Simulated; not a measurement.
# Cold field emission from W(110): the image-force barrier and the weight of the work function

The close-packed (110) face is the dark patch in the emission pattern of a tungsten tip. I have a computed work function for it and want to know what current density that implies at a fixed field, how much of the current is owed to the image force, and whether the gap between computed and measured work function matters. The field is that at the face itself, so the shape of the tip doesn't enter yet.

| quantity | symbol | value | unit | origin |
| --- | --- | --- | --- | --- |
| work function of clean W(110), outer layers relaxed | φ | 4.839 | eV | computed [1] |
| measured work function of the face | φ_exp | 5.25 | eV | measured [2] |
| field at the surface | F | 4.9 | V/nm | chosen condition |

[1] Computed: unnamed code, plane-wave DFT, PBE, built-in PAW.

[2] Measured: "Viable thermionic emission from graphene-covered metals" (2012, arXiv:1204.5260); thermionic emission (literature); single crystal used for calibration; Literature thermionic value used here to calibrate the spectrometer.

Constants: e^2/4πε_0 = 14.4 eV Å; ħ^2/2m_0 = 3.81 eV Å²; e = 1.6022×10⁻¹⁹ C; h = 6.6261×10⁻³⁴ J s.

## The barrier

I measure z outward from the image plane. An electron at the Fermi level sees

U(z) = φ − eFz − e²/(16πε₀z)

This treats the metal as a perfect, flat conductor. Without the last term the barrier is a triangle. With it, the maximum of U drops by √(e³F/4πε₀), and the top reaches the Fermi level when this drop equals φ:

F_φ = 4πε₀φ²/e³ = 4.839²/14.40 V/Å × 10 (V/nm)/(V/Å) = 16.26 V/nm

The scaled field is

f = F/F_φ = 4.900/16.26 = 0.3014

The top falls by the fraction √f of φ, rather more than half. It still stands well above the Fermi level, so this is tunnelling.

## The exponent

I use WKB, which asks for a barrier that is thick on the scale of the decay length; a large exponent will justify it. The exponent is

G = 2∫κ dz, κ = √(2m₀U)/ħ

taken between the zeros of U. For the triangle it integrates at once. With F = 0.4900 V/Å,

G_tri = 4√(2m₀) φ^(3/2)/(3ħeF) = (4/3) × 4.839^1.5/(1.952 × 0.4900) = 14.84

where 1.952 eV^½ Å is √(ħ²/2m₀). The units cancel, as they must.

The image term multiplies this by an elliptic integral v(f), for which I take the usual short form. It has the right limits: 1 at zero field, 0 when the barrier vanishes.

v ≈ 1 − f + (f/6) ln f = 1 − 0.3014 + (0.3014/6) × (−1.199) = 0.6384

G = v G_tri = 0.6384 × 14.84 = 9.474

The exponent has dropped by 5.37, which raises the transmission about two hundredfold.

To see where the gain comes from, I solve U = 0, that is

eFz² − φz + e²/(16πε₀) = 0

with e²/(16πε₀) equal to a quarter of 14.40 eV Å. The roots are z₁ = 0.810 Å and z₂ = 9.07 Å, a width of about 8.3 Å. The triangle has the width φ/eF, about 9.9 Å. The image force therefore thins the barrier by only about a sixth; most of its effect comes from lowering it.

## The current

For free electrons at zero temperature, the flux arriving with normal energy between w and w + dw below the Fermi level is (4πm₀/h³) w dw. Lowering the energy by w acts like raising φ by w, so I expand G to first order and the transmission falls as exp(−w/d), with

1/d = dG/dφ = 2t√(2m₀φ)/(ħeF), t = v − (4/3) f dv/df

The integral of w exp(−w/d) is d², which gives

J = (4πm₀e/h³) d² exp(−G) = e³F²/(8πhφt²) × exp(−G)

Here d is about 0.2 eV. That is small beside φ, as the expansion needs, and large beside the thermal energy at room temperature. From the short form of v,

t ≈ 1 + f/9 − (f/18) ln f = 1 + 0.3014/9 + (0.3014/18) × 1.199 = 1.054

With φ in eV one factor e cancels, and F = 4.900×10⁷ V/cm gives J in A/cm²:

J = (1.6022×10⁻¹⁹)²/(8π × 6.6261×10⁻³⁴ × 4.839 × 1.054²) × (4.900×10⁷)² × exp(−9.474)

The denominator is 8.952×10⁻³² and the exponential 7.682×10⁻⁵, so

J = 5.29×10⁴ A/cm²

## The same face with the measured work function

I repeat the exponent with φ_exp = 5.25 eV:

f_exp = 4.900 × 14.40/(10 × 5.25²) = 0.2560

v_exp = 1 − 0.2560 + (0.2560/6) ln 0.2560 = 0.6859

G_exp = 0.6859 × (4/3) × 5.25^1.5/(1.952 × 0.4900) = 11.50

R = exp(9.474 − 11.50) = 0.132

The factor 1/φ in front takes off somewhat less than a further tenth. The current density becomes some thousands of A/cm², not some tens of thousands.

| quantity | estimate | reference | unit | estimate less reference |
| --- | --- | --- | --- | --- |
| exponent with the image force | 9.474 | 9.443 (a) | – | +0.031 (+0.3 %) |
| triangular barrier, for contrast | 14.84 | 9.443 (a) | – | +5.40 (+57 %) |
| work function | 4.839 | 5.25 (b) | eV | −0.41 |

(a) Numerical quadrature of 2∫κ dz between the turning points, same inputs.

(b) Measured, as in [2].

## What the comparison tests

The reference exponent is a numerical quadrature of the same WKB integral with the same inputs. It can be repeated by writing

z = (z₁ + z₂)/2 − ((z₂ − z₁)/2) cos θ

and summing 2κ dz/dθ in equal steps of θ from 0 to π, which removes the square-root ends. The excess of 0.031 belongs to the short form of v and costs about 3 % in current. This agreement checks my algebra; it says nothing about tungsten.

The barrier model itself is weakest at z₁, within an ångström of the image plane, where the classical image form already fails. That form plunges without limit, while the real potential settles at the finite depth of the metal. The inner edge of the barrier is therefore uncertain, and the current with it; this model can't say by how much. The free-electron prefactor is a separate doubt: d states emit weakly, while surface states can dominate on some faces.

## What the work function says about W(110)

The computed work function is 0.41 eV below the measured one. The reference is a literature thermionic value, quoted because it served to calibrate a spectrometer. Patches of other orientation would emit more readily and pull a thermionic value down, so they can't explain the gap. PBE commonly puts the work functions of transition metals too low by a few tenths of an eV, and I take that to be the main cause, though this miss is on the large side. One number can't show whether the error lies in the surface dipole or in the bulk Fermi level.

For emission the gap matters a great deal. Since dG/dφ is about 5 per eV, even 0.1 eV changes the current by a factor of about 1.6. For the absolute current I would use the measured value. An error of some 15 % in the local field would do as much damage as the whole 0.41 eV, so a tip of uncertain shape can't decide between the two work functions by its current alone.

The same steepness explains the dark patch. Close packing gives W(110) a high work function, and a neighbouring face lower by half an eV would emit roughly ten times as much at equal field. The total current of a real tip therefore says little about this face.

Cost of the run (relaxation of atoms, PBE, W, 7 atoms, k-mesh 16×16×1, cutoff 420 eV): 4.4 min of wall time on 4 threads of Arm Neoverse N1, shared host.
